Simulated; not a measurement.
**Preparing ZnO (P6_3mc) as a host crystal**

Before any defect goes in: ZnO (P6_3mc) at rest, and how it screens a charge.

Program: an electronic-structure code. Level of theory: plane-wave PAW DFT, r2SCAN; relaxation of the host's cell and atoms; PAW set soft_1, in the first sound run; inputs show where later runs differ. Results are calculated unless marked as measured.

### Step 1. The starting structure

The structure is hexagonal, space group P6_3mc (No. 186). Conventional cell: a = 3.237 Å, b = 3.237 Å, c = 5.222 Å, α = 90.00°, β = 90.00°, γ = 120.00°. Nearest to Zn lie 4 O at 1.97 to 1.98 Å. Nearest to O lie 4 Zn at 1.97 to 1.98 Å. Farther neighbours and most contacts between anions are not listed.

### Step 2. Host cell relaxation

Cell and atoms are relaxed together, until forces and stress fall under their thresholds.

cell/input.yaml reads:

```yaml
crystal:
  lattice:
    - [3.237351, 0.0, 0.0]
    - [-1.6186755, 2.8036282, 0.0]
    - [0.0, 0.0, 5.2220613]
  atoms:
    - { symbol: Zn, position: [0.66666667, 0.33333333, 0.5005917] }
    - { symbol: Zn, position: [0.33333333, 0.66666667, 0.0005917] }
    - { symbol: O, position: [0.66666667, 0.33333333, 0.8797183] }
    - { symbol: O, position: [0.33333333, 0.66666667, 0.3797183] }
basis:
  ecutwfc: 500
  xc_grid: 2
hamiltonian:
  xc: r2scan
  pseudopotentials: { kind: paw, paw: { folder: soft_1 } }
kpoints:
  mp_grid: { grid: [10, 10, 6] }
scf:
  occupations: { method: fixed }
  max_iter: 100
relax:
  f_tol: 0.005
  max_steps: 60
  cell: {}
output:
  forces: true
  stress: true
checkpoint:
  write: "../cell.run"
  compress: false
  write_wavefunctions: false
  write_every: 100000
```

Run with:

```sh
$ dft run input.yaml --threads 32 --pin off --max-ram 84787MiB --backend cuda --events-out ev --progress --plain --runs-dir out --max-vram 78GiB
```

Numbers of over 12 decimals in the logs are rounded to 6 here.

Log:

```text
[... repeated set-up lines and file paths are left out, and long positions are rounded to six places ...]
Engine: dft, aarch64-unknown-linux-gnu
Pseudopotentials: kind: paw
Pseudopotential: Zn, paw, valence charge 12, recommended cutoff 500 eV (meta_gga), soft_1/Zn.paw
Pseudopotential: O, paw, valence charge 6, recommended cutoff 500 eV (meta_gga), soft_1/O.paw
Functional definition: r2SCAN
  parameter k0 = 0.174
  parameter k1 = 0.065
  parameter a1 = 4.9479
  exchange = r2scan_x(k0 = k0, k1 = k1, a1 = a1)
  correlation = r2scan_c
[...]
Crystal: 4 atoms, lattice volume = 47.397 Å³
Basis set: ecut = 500 eV, 1177 PW (Γ), exchange–correlation on 48×48×80 points (8 copies of the dense FFT grid, shifted against one another)
Bands: 22, of which v1, the nominal top of the filled ones, is band 18 counted from 1 (17 counted from 0)
Symmetry: 12 space group operations
Space group: P63mc (ITA 186), of the structure as read, at distance tolerance 3.6e-5 Å
k-points: 56 of 600 (time reversal used)
Non-local potential: Zn, projectors of the file, l = 0: 2, l = 1: 2, l = 2: 3, l = 3: 1
Non-local potential: O, projectors of the file, l = 0: 2, l = 1: 2, l = 2: 1
PAW form: soft (Blöchl's): semilocal exchange-correlation on the pseudo side does not see the compensation charge
PAW frozen core: Zn, regenerated for the run's functional (the file was generated under x = pbe(κ = 0.804, μ = 0.219515), c = pbe(β = 0.066725))
PAW frozen core: O, regenerated for the run's functional (the file was generated under x = pbe(κ = 0.804, μ = 0.219515), c = pbe(β = 0.066725))
PAW one-centre angular grid: Zn, 590 points (default); XC on 160 Gauss nodes
PAW one-centre angular grid: O, 302 points (default); XC on 160 Gauss nodes
Initial density: superposition of atomic densities (chi_scale 0.1, normalization cell, long waves kept (reshape's long-wave potential 0.00 eV rms))
Initial wavefunctions: pseudopotential atomic-orbital guess
[...]
Functional: x = r2scan, c = r2scan; τ floored in thin density (d = 2e-4 eV/Å³)
SCF iter   1: F=—  HF=-7790.854318 eV  |Δ(HF+E_count)|=         —  Δρ=1.24e-1  dr2=3.83e0  dr2_τ=8.62e-2  Hψ=5795
preconditioner: auto → Resta (q_TF=auto, 2.606 Å⁻¹)  ε∞=5.7  [insulator: Δε(μ)=1.673 eV  Ē_g=14.865 eV  n_scr=22 (ndim 8)  ℏωp=32.4 eV  f_vac=0.000  ε∞_Penn≈5.7]
SCF iter   2: F=—  HF=-7789.894420 eV  |Δ(HF+E_count)|=   9.60e-1  Δρ=3.01e-2  dr2=3.59e-1  dr2_τ=1.73e-2  Hψ=2858
[...]
SCF iter   9: F=-7789.864603 eV  HF=-7789.864603 eV  |Δ(HF+E_count)|=   1.92e-7  Δρ=7.76e-6  dr2=2.11e-8  dr2_τ=1.17e-9  Hψ=5592
SCF 1 converged in 9 iterations: F = -7789.864603 eV  dr2 = 2.11e-8
  greatest PAW one-centre occupation: 0.987 electrons in one spin orbital (limit 2), on the Zn atom at site 1 (counted from 0), in its partial waves of l = 2
relax step   1: F+E_penalty+E_count = -7789.86460267 eV  Δ(F+E_penalty+E_count) = +0.000e0 eV  max|allowed force component| = 6.085e-3 eV/Å  Δτ_max = 0.0000 Å  P = -0.498 GPa  Ω = 47.397 Å³  (9 SCF iters, dr2 threshold 1.00e-7 eV, accepted)
[... the SCF cycles and remarks between the steps are left out from here to the last step ...]
relax step   2: F+E_penalty+E_count = -7789.86489065 eV  Δ(F+E_penalty+E_count) = -2.880e-4 eV  max|allowed force component| = 6.223e-3 eV/Å  Δτ_max = 0.0004 Å  P = -0.235 GPa  Ω = 47.313 Å³  energy of the carried Pulay correction = +8.119e-5 eV  (4 SCF iters, dr2 threshold 4.00e-7 eV, accepted)
relax step   3: F+E_penalty+E_count = -7789.86502876 eV  Δ(F+E_penalty+E_count) = -1.381e-4 eV  max|allowed force component| = 4.030e-3 eV/Å  Δτ_max = 0.0005 Å  P = +0.006 GPa  Ω = 47.236 Å³  energy of the carried Pulay correction = +1.552e-4 eV  (5 SCF iters, dr2 threshold 1.38e-7 eV, accepted)
[...]
iter 1 solved again at ethr=1.13e-7 eV; its pass at ethr=3.10e-3 eV (dr2=4.05e-5 eV) is discarded
SCF iter   1: F=—  HF=-7789.864732 eV  |Δ(HF+E_count)|=         —  Δρ=2.14e-5  dr2=8.55e-8  dr2_τ=2.85e-8  Hψ=9381
[...]
SCF iter   2: F=—  HF=-7789.864841 eV  |Δ(HF+E_count)|=   1.08e-4  Δρ=1.48e-5  dr2=3.94e-8  dr2_τ=2.81e-9  Hψ=2292
SCF iter   3: F=—  HF=-7789.864841 eV  |Δ(HF+E_count)|=   1.30e-9  Δρ=2.55e-6  dr2=1.34e-9  dr2_τ=4.12e-10  Hψ=1977
SCF iter   4: F=—  HF=-7789.864841 eV  |Δ(HF+E_count)|=   2.51e-9  Δρ=1.02e-6  dr2=3.87e-10  dr2_τ=4.37e-11  Hψ=2128
SCF iter   5: F=—  HF=-7789.864841 eV  |Δ(HF+E_count)|=  2.02e-10  Δρ=6.17e-7  dr2=1.36e-10  dr2_τ=5.83e-12  Hψ=2127
SCF iter   6: F=-7789.864841 eV  HF=-7789.864841 eV  |Δ(HF+E_count)|=  1.29e-10  Δρ=1.91e-7  dr2=1.95e-11  dr2_τ=6.31e-13  Hψ=7044
SCF 4 converged in 6 iterations: F = -7789.864841 eV  dr2 = 1.95e-11
relax step   4: F+E_penalty+E_count = -7789.86484074 eV  Δ(F+E_penalty+E_count) = +1.880e-4 eV  max|allowed force component| = 4.052e-3 eV/Å  Δτ_max = 0.0000 Å  P = +0.006 GPa  Ω = 47.236 Å³  stress off target by 2.33e-2 GPa  SCF on the basis re-selected at this cell (its energy is not comparable with the rows above)  (6 SCF iters)
basis re-selected at this cell: Δ(F+E_penalty+E_count) = +1.880e-4 eV, ΔP = -0.000 GPa vs the last step (what re-selecting the basis moved, of the pressure what is left beyond the Pulay correction that the steps carried, after the strain that the cell walked [...]
SCF converged after 6 iterations
Free energy (F): -7789.864841 eV
Harris-Foulkes:  -7789.864841 eV  (|F-HF|=1.82e-12)
Internal energy: -7789.864841 eV  (E = F + TS)
E sigma→0 (E₀):  -7789.864841 eV
Fermi energy:    6.918175 eV
--- Per-component energies (eV) ---
  E_band       = 47.846821
  E_kinetic    = 629.975706
  E_local      = -4446.295322  (includes V_loc(G=0)·N_el)
  E_nonlocal   = 1767.647354
  E_hartree    = 1676.904727
  E_xc         = -280.241608
  E_vxc        = -304.725094  (∫ρ·V_xc dr)
  E_paw        = -4167.118773  (= ΣΔE_a)
  E_vpaw       = -970.513409  (= ΣTr[D̂ρ^β])
  E_aug_tail   = 0.000657  (compensation charges beyond the density's cutoff)
  E_vtau       = 17.947538  (kinetic-family band-sum trace: ∫τ·v_τ [+ j·A + Jᵃ·Aᵃ] dr)
  E_ewald      = -2970.308465
  E_core_change = -0.429116  (= ΣΔE_core)
  E_smearing   = -0.000000  (= −TS)
  E_closure    = -0.000000  (closes the sum)
  Σ components = -7789.864841   (vs F -7789.864841, Δ=0.00e0)
--- Forces (eV/Å), atoms counted from 1 ---
  atom   1  Zn     0.00000000     0.00000000    -0.00369246
  atom   2  Zn     0.00000000    -0.00000000    -0.00369246
  atom   3  O      0.00000000    -0.00000000     0.00441084
  atom   4  O     -0.00000000     0.00000000     0.00441084
  max |Σ_I F_I| component: 1.44e-3 eV/Å
--- Stress (GPa, compression-positive) ---
       -0.002171      -0.000000      -0.000000
        0.000000      -0.002171      -0.000000
       -0.000000      -0.000000       0.023265
  P = ⅓ Tr σ = 0.0063 GPa (0.063 kbar)
--- Band table (eV; the first three rows and the last of 56) ---
  k-point 0: bands = ["-12.2228", "-11.5049", "1.0669", "1.0669", "1.1205", "1.1882", "1.2735", "1.2735", "2.3282", "2.3282", "2.5355", [... rest cut ...]
  k-point 1: bands = ["-12.1770", "-11.5556", "1.0685", "1.0720", "1.0748", "1.0748", "1.2529", "1.2529", "2.3470", "2.3470", "2.5274", [... rest cut ...]
--- Relaxed structure (3 steps of the walk, 3 accepted, 1 SCFs on fresh bases) ---
  F+E_penalty+E_count = -7789.86484074 eV   max|allowed force component| = 4.052e-3 eV/Å   (the final SCF, on the basis selected at the relaxed cell)
  cell:  # Å, volume = 47.2360 Å³
    - [3.234895, 0.0, 0]
    - [-1.617448, 2.801502, 0]
    - [0.0, 0, 5.212208]
  atoms:
    - { symbol: Zn, position: [0.666667, 0.333333, 0.500418] }
    - { symbol: Zn, position: [0.333333, 0.666667, 0.000418] }
    - { symbol: O, position: [0.666667, 0.333333, 0.879892] }
    - { symbol: O, position: [0.333333, 0.666667, 0.379892] }
```

Run time: 2.2 s. Hardware: 1 × NVIDIA GB200 with 32 threads of Arm Neoverse V2, shared host; peak memory 1 GiB; 8.4 s of CPU time.

The steps of the relaxation:

```
step  energy less that of the first step (eV)  largest force component (eV/Å)  pressure (GPa)  volume (Å³)
   1                                   0.0000                          0.0061           -0.50        47.40
   2                                  -0.0003                          0.0062           -0.23        47.31
   3                                  -0.0004                          0.0040            0.01        47.24
  4*                                  -0.0002                          0.0041            0.01        47.24
```

Relaxation steps marked * repeat the geometry before them on a plane-wave basis chosen anew for their cell, so energy and pressure can jump there.

Forces are held to the 12 operations that the run works with; a distortion that breaks them can't arise in this run.

| conventional cell, symmetrised | before | after | change |
| --- | --- | --- | --- |
| a (Å) | 3.237 | 3.235 | -0.1 % |
| b (Å) | 3.237 | 3.235 | -0.1 % |
| c (Å) | 5.222 | 5.212 | -0.2 % |
| volume (Å³/atom) | 11.85 | 11.81 | -0.3 % |

The relaxed structure:

```xyz
4
Lattice="3.2349 0.0000 0.0000 -1.6174 2.8015 0.0000 0.0000 0.0000 5.2122" Properties=species:S:1:pos:R:3 pbc="T T T"
Zn    1.6175    0.9338    2.6083
Zn    0.0000    1.8677    0.0022
O     1.6175    0.9338    4.5862
O     0.0000    1.8677    1.9801
```

This step gave:

```
pressure : 0.006307 GPa
```

### Step 3. Dielectric tensors of the host

The response to a uniform electric field gives the electronic dielectric tensor.

This step: plane-wave PAW DFPT, PBEsol; dielectric tensors, Born charges and zone-centre modes of the host; PAW set soft_1.

eps/input.yaml reads:

```yaml
crystal:
  lattice:
    - [3.2348953597, 0.0, 0.0]
    - [-1.6174476799, 2.8015015601, 0.0]
    - [0.0, 0.0, 5.2122082498]
  atoms:
    - { symbol: Zn, position: [0.6666666667, 0.3333333333, 0.5004175113] }
    - { symbol: Zn, position: [0.3333333333, 0.6666666667, 0.0004175113] }
    - { symbol: O, position: [0.6666666667, 0.3333333333, 0.8798924887] }
    - { symbol: O, position: [0.3333333333, 0.6666666667, 0.3798924887] }
basis:
  ecutwfc: 420
hamiltonian:
  xc: pbesol
  pseudopotentials: { kind: paw, paw: { folder: soft_1 }, xc_functional: pbe }
kpoints:
  mp_grid: { grid: [9, 9, 5] }
scf:
  occupations: { method: fixed }
  max_iter: 100
phonons:
  method: dfpt
  dielectric: true
  rigid_motions: translations
```

Log:

```text
[...]
Crystal: 4 atoms, lattice volume = 47.236 Å³
Basis set: ecut = 420 eV, 941 PW (Γ), exchange–correlation on 48×48×72 points (8 copies of the dense FFT grid, shifted against one another)
Bands: 22, of which v1, the nominal top of the filled ones, is band 18 counted from 1 (17 counted from 0)
Symmetry: 12 space group operations
k-points: 115 of 405 (irreducible under 2 space group operations, time reversal used)
[...]
SCF iter   1: F=—  HF=-7685.185201 eV  |Δ(HF+E_count)|=         —  Δρ=1.10e-1  dr2=3.03e0  Hψ=11917
[...]
SCF iter   2: F=—  HF=-7684.362580 eV  |Δ(HF+E_count)|=   8.23e-1  Δρ=2.22e-2  dr2=2.12e-1  Hψ=5756
[...]
SCF iter  11: F=-7684.261888 eV  HF=-7684.261888 eV  |Δ(HF+E_count)|=  2.80e-10  Δρ=2.58e-7  dr2=2.54e-11  Hψ=15663
SCF 1 converged in 11 iterations: F = -7684.261888 eV  dr2 = 2.54e-11
[...]
the response reads at least the filled bands of the reference SCF and the lowest empty band at each k-point, and that SCF's band table does not vouch for those bands. The notice of the band table in this run's record says why
[...]
NSCF: frozen V_eff on 1 k-points
[...]
NSCF: frozen V_eff on 36 k-points, pencils in batches of 32, up to order 88
[...]
DFPT response loops at q = (0, 0, 0) (fractional): preconditioner auto → Resta (q_TF=auto, 2.608 Å⁻¹)  ε∞=9.3 (no band partly filled); β = 1.00, the filter's whole step (`scf.mixing.beta` (0.50) is not read by the response loops at its default; [...]
[...]
DFPT response loops at Γ: preconditioner auto → Resta (q_TF=auto, 2.608 Å⁻¹)  ε∞=9.3 (no band partly filled); β = 1.00, the filter's whole step (`scf.mixing.beta` (0.50) is not read by the response loops at its default; [...]
── the response to a field inside a basis, on 14×14×8 k-points: an SCF that follows is theirs, and a resumed run solves both again ──
[...]
Bands: 19, of which v1, the nominal top of the filled ones, is band 18 counted from 1 (17 counted from 0)
k-points: 224
[...]
Eigensolver: Dense (224 Hₖ)
SCF iter   1: F=—  HF=-7684.261032 eV  |Δ(HF+E_count)|=         —  Δρ=4.01e-4  dr2=1.54e-5
[...]
SCF iter   5: F=-7684.261030 eV  HF=-7684.261030 eV  |Δ(HF+E_count)|=   9.60e-8  Δρ=1.30e-5  dr2=3.27e-8
SCF 1 converged in 5 iterations: F = -7684.261030 eV  dr2 = 3.27e-8
[...]
WARN: field response: ε∞ stands inside a basis, on 14×14×8 points; [...]
SCF converged after 11 iterations
Free energy (F): -7684.261888 eV
[...]
Internal energy: -7684.261888 eV  (E = F + TS)
E sigma→0 (E₀):  -7684.261888 eV
Fermi energy:    7.140223 eV
[...]
--- Band table (eV; the first three rows and the last of 115) ---
[...]
--- Phonons (Γ-DFPT): 4 representative perturbations + reference (Σ response iterations 24) ---
  k mesh reduced under 2 symmetry operations, with k and −k counted as one. Each operation leaves every solved perturbation unchanged. A smaller set is not considered because the run solves the response to a homogeneous field
  ASR residual: 2.055e-4 → 0.000e0 eV/Å²; symmetrization residual: 2.175e-9 eV/Å²
  ASR residual per site (eV/Å²): 8.71e-5 8.71e-5 2.05e-4 2.05e-4
  Γ frequencies (cm⁻¹): 0.00 0.00 0.00 88.84 88.84 250.56 366.77 387.32 387.32 419.01 419.01 528.47
  ε∞ (high-frequency dielectric tensor):
        5.303922     0.000000    -0.000000
        0.000000     5.303922     0.000000
       -0.000000     0.000000     5.342954
  ε⁰ (static dielectric tensor: ions relaxed, cell fixed):
       10.108048     0.000000    -0.000000
        0.000000    10.108048    -0.000000
       -0.000000    -0.000000    10.971661
  ε⁰ − ε∞ (ionic part):
        4.804126    -0.000000    -0.000000
       -0.000000     4.804126    -0.000000
       -0.000000    -0.000000     5.628707
  softest optical mode at Γ: 88.84 cm⁻¹; the repairs (sum rule, projections) moved no ω² at Γ by more than (1.87 cm⁻¹)²
  Born effective charges Z* (e; rows j = field, columns β = displacement):
    site 0:
         2.10864   -0.00000   -0.00000
         0.00000    2.10864    0.00000
        -0.00000    0.00000    2.16135
    site 1:
         2.10864   -0.00000   -0.00000
         0.00000    2.10864   -0.00000
        -0.00000   -0.00000    2.16135
    site 2:
        -2.10864    0.00000    0.00000
        -0.00000   -2.10864   -0.00000
         0.00000    0.00000   -2.16135
    site 3:
        -2.10864    0.00000    0.00000
        -0.00000   -2.10864   -0.00000
         0.00000   -0.00000   -2.16135
  Z* charge neutrality: 1.723e-3 e pre-enforcement
  solved inside a basis spanned on kpoints, on 14×14×8 k-points transformed towards the longest dipole: ε∞ is read to err by 1.7e-2, Z* by 1.3e-2 e (field_mesh: kpoints solves on kpoints); Z* is corrected for what the basis lacks
  optical modes at Γ without the LO–TO term, one row a degenerate level:
      ω (cm⁻¹)  modes    IR ((D/Å)²/amu)
         88.84      2             0.0000
        250.56      1             0.0000
        366.77      1            16.7694
        387.32      2            31.9230
        419.01      2             0.0000
        528.47      1             0.0000
  optical modes at Γ + LO–TO along q̂ = [1.0000, 0.0000, 0.0000]:
      ω (cm⁻¹)  modes    IR ((D/Å)²/amu)
         88.84      2             0.0000
        250.56      1             0.0000
        366.77      1            16.7694
        387.32      1            15.9615
        419.01      2             0.0000
        528.47      1             0.0000
        534.70      1            15.9615
  optical modes at Γ + LO–TO along q̂ = [0.0000, 1.0000, 0.0000]:
      ω (cm⁻¹)  modes    IR ((D/Å)²/amu)
         88.84      2             0.0000
        250.56      1             0.0000
        366.77      1            16.7694
        387.32      1            15.9615
        419.01      2             0.0000
        528.47      1             0.0000
        534.70      1            15.9615
  optical modes at Γ + LO–TO along q̂ = [0.0000, 0.0000, 1.0000]:
      ω (cm⁻¹)  modes    IR ((D/Å)²/amu)
         88.84      2             0.0000
        250.56      1             0.0000
        387.32      2            31.9230
        419.01      2             0.0000
        525.58      1            16.7694
        528.47      1             0.0000
```

The job ended after 10 s (1 × NVIDIA GB200 with 32 threads; peak memory 2.3 GiB).

Electronic dielectric tensor:

```
5.30 0.00 0.00
0.00 5.30 0.00
0.00 0.00 5.34
```

Static dielectric tensor:

```
10.11  0.00  0.00
 0.00 10.11  0.00
 0.00  0.00 10.97
```

The principal values of the electronic dielectric tensor are 5.30, 5.30 and 5.34. The principal values of the static dielectric tensor are 10.11, 10.11 and 10.97.

[end of part 1 of 3]

[Logs are printed without paths, hosts, clocks, repeated set-up lines and the standing remarks that a program may print on its own settings, such as how far it seeks lower states.]

[Hosts, paths, dates, database ids (printed as entryN), source tags and the programs' standing remarks are cut or masked in the printed files.]

[Runs of the host that timed out are not shown.]

[For some hosts the program warned that the k-mesh of the response run may be too coarse for force constants and the static dielectric constant; such warnings are not always shown.]
